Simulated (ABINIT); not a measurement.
## GdPd3 (Pm-3m): zone-centre phonons

Which modes does GdPd3 (Pm-3m) have at the zone centre?

Calculated with ABINIT 10.8.3; DFT PBE, scalar-relativistic, plane waves, PseudoDojo norm-conserving, 4f in core pseudopotentials.

The database entry behind the starting cell differs from later determinations by our own check (about 0.3 % short), so it need not match the best structure at ambient conditions.

In doubt: a PseudoDojo file used here is known to give poor structures and forces, which bears on pressures, cells, forces and phonons.

## (1) Starting point

Symmetry: Pm-3m, No. 221, cubic system. Conventional cell: a = 4.080 Å, b = 4.080 Å, c = 4.080 Å, α = 90.00°, β = 90.00°, γ = 90.00°. Nearest to Gd lie 12 Pd at 2.88 Å. Nearest to Pd lie 4 Gd at 2.88 Å and 8 Pd at 2.88 Å. Farther neighbours are not listed.

## (2) A probe with smearing

A first run with smearing and empty bands tells whether the crystal has a gap, which decides between fixed occupations and smearing later on.

Input file probe.abi:

```
# ground state
tolvrs 1.0d-08
prtden 1
prtwf 1

# basis, mesh and filling
ecut 37.0
ngkpt 4 4 4
nshiftk 1
shiftk 0.0 0.0 0.0
istwfk *1
occopt 7
tsmear 0.005
nband 44
nstep 100
diemac 9.0
prtebands 0
prtgsr 0
useylm 1

# cell and atoms
acell 7.710082588 7.710082588 7.710082588
rprim 
    1.0 0.0 0.0
    0.0 1.0 0.0
    0.0 0.0 1.0
ntypat 2
znucl 64 46
natom 4
typat 1 2 2 2
xred 
    0.0 0.0 0.0
    0.0 0.5 0.5
    0.5 0.0 0.5
    0.5 0.5 0.0
pp_dirpath "./pseudo"
pseudos "Gd.upf, Pd.upf"
```

Launch:

```
$ OMP_NUM_THREADS=1 mpirun -n 10 abinit probe.abi > probe.log
```

Numbers of over 12 decimals in the logs are rounded to 6 here.

probe.abo, the main output file:

```text
[banners, grids, parts of the stress and lines that vanish by symmetry left out]
- input  file    -> probe.abi
- output file    -> probe.abo
- root for input  files -> probei
[...]
Symmetries : space group Pm -3 m (#221); Bravais cP (primitive cubic)
[...]
mpw =        4956          nfft =       91125          nkpt =          10
[...]
== DATASET  1 ==================================================================
[...]
cutoff_energies: {ecut:  37.0, pawecutdg:  -1.0, }
[...]
ETOT  1  -441.37984381537    -4.414E+02 2.708E+01 2.194E+04
 ETOT  2  -440.93811362775     4.417E-01 1.139E+01 3.839E+04
 ETOT  3  -447.21628944169    -6.278E+00 3.740E+00 6.363E+03
 ETOT  4  -447.76046365920    -5.442E-01 3.630E+00 2.709E+03
 ETOT  5  -447.96827083737    -2.078E-01 5.636E-01 1.379E+03
[...]
ETOT 14  -448.19556315602    -3.155E-10 1.463E-02 1.156E-07
 ETOT 15  -448.19556315608    -5.303E-11 2.627E-02 5.849E-11
 At SCF step   15       vres2   =  5.85E-11 < tolvrs=  1.00E-08 =>converged.
[...]
sigma(1 1)= -2.01999886E-04  sigma(3 2)=  0.00000000E+00
  sigma(2 2)= -2.01999886E-04  sigma(3 1)=  0.00000000E+00
  sigma(3 3)= -2.01999886E-04  sigma(2 1)=  0.00000000E+00
[...]
convergence: {deltae: -5.303E-11, res2:  5.849E-11, residm:  2.627E-02, diffor: null, }
etotal    :  -4.48195563E+02
[...]
sigma(1 1)= -2.01999886E-04  sigma(3 2)=  0.00000000E+00
  sigma(2 2)= -2.01999886E-04  sigma(3 1)=  0.00000000E+00
  sigma(3 3)= -2.01999886E-04  sigma(2 1)=  0.00000000E+00
[...]
- sigma(1 1)= -5.94304182E+00  sigma(3 2)=  0.00000000E+00
- sigma(2 2)= -5.94304182E+00  sigma(3 1)=  0.00000000E+00
- sigma(3 3)= -5.94304182E+00  sigma(2 1)=  0.00000000E+00
[...]
fcart     -0.0000000000E+00 -0.0000000000E+00 -0.0000000000E+00
           strten     -2.0199988560E-04 -2.0199988560E-04 -2.0199988560E-04
================================================================================

[key lines of the parts left out:]
pressure_GPa:   5.9430E+00
```

The job ended after 16 s (10 MPI ranks of Arm Neoverse V2, shared host).

This step gave:

```
volume per atom   : 16.98 Å³
pressure          : 5.943 GPa
gap on the k-mesh : 0 eV
```

No gap opens on this mesh, so smearing is kept; the printed pressure holds the stress of the finite basis too.

## (3) Relaxing the cell and atoms

The harmonic expansion needs vanishing forces, and a free crystal bears no stress, so cell and atoms are brought to rest. Stress is more sensitive to the basis than forces are: the last 3 Ha under the cutoff are smoothed with ecutsm, and the cutoff is raised above that of the later runs.

Input file relax.abi:

```
# relaxation
ionmov 2
optcell 2
dilatmx 1.08
ntime 40
tolmxf 1.0d-05
tolvrs 1.0d-14
prtwf 0
prtden 0
chksymtnons 0

# basis, mesh and filling
ecut 46.0
ecutsm 3.0
ngkpt 6 6 6
nshiftk 1
shiftk 0.0 0.0 0.0
istwfk *1
occopt 7
tsmear 0.01
nband 44
nstep 100
diemac 1000000.0
prtebands 0
prtgsr 0
useylm 1

# cell and atoms
acell 7.710082588 7.710082588 7.710082588
rprim 
    1.0 0.0 0.0
    0.0 1.0 0.0
    0.0 0.0 1.0
ntypat 2
znucl 64 46
natom 4
typat 1 2 2 2
xred 
    0.0 0.0 0.0
    0.0 0.5 0.5
    0.5 0.0 0.5
    0.5 0.5 0.0
pp_dirpath "./pseudo"
pseudos "Gd.upf, Pd.upf"
```

Launch:

```
$ OMP_NUM_THREADS=1 mpirun -n 16 abinit relax.abi > relax.log
```

relax.abo, the main output file:

```text
[banners, grids, parts of the stress and lines that vanish by symmetry left out]
- input  file    -> relax.abi
- output file    -> relax.abo
- root for input  files -> relaxi
[...]
Symmetries : space group Pm -3 m (#221); Bravais cP (primitive cubic)
[...]
mpw =        8642          nfft =      157464          nkpt =          20
[...]
== DATASET  1 ==================================================================
[...]
-    --> not optimal distribution: autoparal keyword recommended in input file <--
[...]
cutoff_energies: {ecut:  46.0, pawecutdg:  -1.0, }
[...]
ETOT  1  -440.86880128921    -4.409E+02 3.296E+01 3.998E+04
 ETOT  2  -441.19029305008    -3.215E-01 1.410E+01 6.073E+04
 ETOT  3  -447.20459011239    -6.014E+00 3.532E+00 1.071E+04
 ETOT  4  -447.78840762028    -5.838E-01 5.040E+00 4.297E+03
 ETOT  5  -447.98529569054    -1.969E-01 1.386E-01 2.160E+03
[...]
At SCF step   18       vres2   =  3.17E-15 < tolvrs=  1.00E-14 =>converged.
[...]
sigma(1 1)= -2.13158920E-04  sigma(3 2)=  0.00000000E+00
  sigma(2 2)= -2.13158920E-04  sigma(3 1)=  0.00000000E+00
  sigma(3 3)= -2.13158920E-04  sigma(2 1)=  0.00000000E+00
[...]
convergence: {deltae: -5.474E-11, res2:  3.175E-15, residm:  2.655E-03, diffor: null, }
etotal    :  -4.48195169E+02
[...]
ETOT  1  -447.92352610358    -4.479E+02 2.332E-03 2.164E+03
[...]
At SCF step   14       vres2   =  2.84E-16 < tolvrs=  1.00E-14 =>converged.
[...]
sigma(1 1)= -1.17274530E-04  sigma(3 2)=  0.00000000E+00
  sigma(2 2)= -1.17274530E-04  sigma(3 1)=  0.00000000E+00
  sigma(3 3)= -1.17274530E-04  sigma(2 1)=  0.00000000E+00
[...]
convergence: {deltae: -1.461E-11, res2:  2.840E-16, residm:  2.647E-04, diffor: null, }
etotal    :  -4.48196623E+02
[...]
ETOT  1  -447.72675990571    -4.477E+02 1.072E-03 3.710E+03
[...]
At SCF step   14       vres2   =  1.57E-15 < tolvrs=  1.00E-14 =>converged.
[...]
sigma(1 1)= -7.62395340E-06  sigma(3 2)=  0.00000000E+00
  sigma(2 2)= -7.62395340E-06  sigma(3 1)=  0.00000000E+00
  sigma(3 3)= -7.62395340E-06  sigma(2 1)=  0.00000000E+00
[...]
convergence: {deltae:  1.961E-11, res2:  1.570E-15, residm:  8.831E-04, diffor: null, }
etotal    :  -4.48197324E+02
[...]
ETOT  1  -448.19533032773    -4.482E+02 2.266E-05 1.527E+01
[...]
At SCF step   12       vres2   =  1.62E-16 < tolvrs=  1.00E-14 =>converged.
[...]
sigma(1 1)= -3.12659872E-07  sigma(3 2)=  0.00000000E+00
  sigma(2 2)= -3.12659872E-07  sigma(3 1)=  0.00000000E+00
  sigma(3 3)= -3.12659872E-07  sigma(2 1)=  0.00000000E+00
[...]
convergence: {deltae:  1.887E-11, res2:  1.623E-16, residm:  1.787E-06, diffor: null, }
etotal    :  -4.48197327E+02
[...]
ETOT  1  -448.19732370469    -4.482E+02 1.393E-06 2.707E-02
[...]
ETOT  8  -448.19732723632    -8.129E-12 2.324E-07 1.903E-13
 ETOT  9  -448.19732723632     3.524E-12 2.633E-08 3.165E-15
 At SCF step    9       vres2   =  3.16E-15 < tolvrs=  1.00E-14 =>converged.
[...]
sigma(1 1)= -8.98724865E-10  sigma(3 2)=  0.00000000E+00
  sigma(2 2)= -8.98724834E-10  sigma(3 1)=  0.00000000E+00
  sigma(3 3)= -8.98724813E-10  sigma(2 1)=  0.00000000E+00
[...]
convergence: {deltae:  3.524E-12, res2:  3.165E-15, residm:  2.633E-08, diffor: null, }
etotal    :  -4.48197327E+02
[...]
At Broyd/MD step   5, gradients are converged :
[...]
sigma(1 1)= -8.98724865E-10  sigma(3 2)=  0.00000000E+00
  sigma(2 2)= -8.98724834E-10  sigma(3 1)=  0.00000000E+00
  sigma(3 3)= -8.98724813E-10  sigma(2 1)=  0.00000000E+00
[...]
- sigma(1 1)= -2.64413984E-05  sigma(3 2)=  0.00000000E+00
- sigma(2 2)= -2.64413975E-05  sigma(3 1)=  0.00000000E+00
- sigma(3 3)= -2.64413969E-05  sigma(2 1)=  0.00000000E+00
[...]
fcart     -0.0000000000E+00 -0.0000000000E+00 -0.0000000000E+00
           strten     -8.9872486536E-10 -8.9872483414E-10 -8.9872481332E-10
================================================================================

[key lines of the parts left out:]
pressure_GPa:   2.6441E-05
Total energy (etotal) [Ha]= -4.48197327236320E+02
```

Elapsed: 3.5 min, on 16 MPI ranks.

Relaxation path:

| step | energy less that of the first step (eV) | largest force (eV/Å) | volume (Å³) |
| --- | --- | --- | --- |
| 1 | 0.0000 | 0.0000 | 67.92 |
| 2 | -0.0396 | 0.0000 | 69.23 |
| 3 | -0.0586 | 0.0000 | 70.93 |
| 4 | -0.0587 | 0.0000 | 71.05 |
| 5 | -0.0587 | 0.0000 | 71.05 |

| conventional cell, symmetrised | before | after | change |
| --- | --- | --- | --- |
| a (Å) | 4.080 | 4.142 | +1.5 % |
| b (Å) | 4.080 | 4.142 | +1.5 % |
| c (Å) | 4.080 | 4.142 | +1.5 % |
| volume (Å³/atom) | 16.98 | 17.76 | +4.6 % |

This step gave:

- volume per atom: 17.76 Å³
- pressure: 2.64e-5 GPa

The volume changes by +4.6 % in this run and stands +4.6 % from the first cell.

## (4) Ground state

First-order wavefunctions inherit every error of the ground state, hence the very tight tolvrs. Smearing stays on, as the first look found no gap above 0.3 eV.

Input file gs.abi:

```
# ground state
tolvrs 1.0d-16
prtden 1
prtwf 1

# basis, mesh and filling
ecut 37.0
ngkpt 6 6 6
nshiftk 1
shiftk 0.0 0.0 0.0
istwfk *1
occopt 7
tsmear 0.01
nband 44
nstep 100
diemac 1000000.0
prtebands 0
prtgsr 0
useylm 1

# cell and atoms
acell 7.827025455 7.827025455 7.827025455
rprim 
    1.0 0.0 0.0
    0.0 1.0 0.0
    0.0 0.0 1.0
ntypat 2
znucl 64 46
natom 4
typat 1 2 2 2
xred 
    0.0 0.0 0.0
    0.0 0.5 0.5
    0.5 0.0 0.5
    0.5 0.5 0.0
pp_dirpath "./pseudo"
pseudos "Gd.upf, Pd.upf"
```

Launch:

```
$ OMP_NUM_THREADS=1 mpirun -n 16 abinit gs.abi > gs.log
```

gs.abo, the main output file:

```text
[banners, grids, parts of the stress and lines that vanish by symmetry left out]
- input  file    -> gs.abi
- output file    -> gs.abo
- root for input  files -> gsi
[...]
Symmetries : space group Pm -3 m (#221); Bravais cP (primitive cubic)
[...]
mpw =        5232          nfft =       91125          nkpt =          20
[...]
== DATASET  1 ==================================================================
[...]
-    --> not optimal distribution: autoparal keyword recommended in input file <--
[...]
cutoff_energies: {ecut:  37.0, pawecutdg:  -1.0, }
[...]
ETOT  1  -440.95509908138    -4.410E+02 3.596E+01 2.266E+04
 ETOT  2  -441.20523136490    -2.501E-01 1.352E+01 3.399E+04
 ETOT  3  -447.18381409926    -5.979E+00 4.253E+00 6.172E+03
 ETOT  4  -447.77495987818    -5.911E-01 6.369E+00 2.521E+03
 ETOT  5  -447.97108198205    -1.961E-01 1.959E+00 1.317E+03
[...]
ETOT 20  -448.19678385560    -1.251E-12 7.095E-03 4.367E-16
 ETOT 21  -448.19678385563    -2.518E-11 1.505E-02 1.507E-17
 At SCF step   21       vres2   =  1.51E-17 < tolvrs=  1.00E-16 =>converged.
[...]
sigma(1 1)=  2.02159975E-05  sigma(3 2)=  0.00000000E+00
  sigma(2 2)=  2.02159975E-05  sigma(3 1)=  0.00000000E+00
  sigma(3 3)=  2.02159975E-05  sigma(2 1)=  0.00000000E+00
[...]
convergence: {deltae: -2.518E-11, res2:  1.507E-17, residm:  1.505E-02, diffor: null, }
etotal    :  -4.48196784E+02
[...]
sigma(1 1)=  2.02159975E-05  sigma(3 2)=  0.00000000E+00
  sigma(2 2)=  2.02159975E-05  sigma(3 1)=  0.00000000E+00
  sigma(3 3)=  2.02159975E-05  sigma(2 1)=  0.00000000E+00
[...]
- sigma(1 1)=  5.94775181E-01  sigma(3 2)=  0.00000000E+00
- sigma(2 2)=  5.94775181E-01  sigma(3 1)=  0.00000000E+00
- sigma(3 3)=  5.94775181E-01  sigma(2 1)=  0.00000000E+00
[...]
fcart     -0.0000000000E+00 -0.0000000000E+00 -0.0000000000E+00
           strten      2.0215997499E-05  2.0215997499E-05  2.0215997499E-05
================================================================================

[key lines of the parts left out:]
pressure_GPa:  -5.9478E-01
```

Wall time 40 s (16 MPI ranks).

Read from the output:

```
pressure : -0.5948 GPa
```

The cell stands at -0.59 GPa: the relaxation ran with a smoothed and higher cutoff, and the difference is a stress of the finite basis.

(Continued in part 2 of 4.)

[Host names and launcher messages were left out of these logs when they were recorded.]

[Logs are printed without paths, hosts, clocks, repeated set-up lines and the standing remarks that a program may print on its own settings, such as how far it seeks lower states.]

[Hosts, paths, dates, database ids (printed as entryN), source tags and the programs' standing remarks are cut or masked in the printed files.]
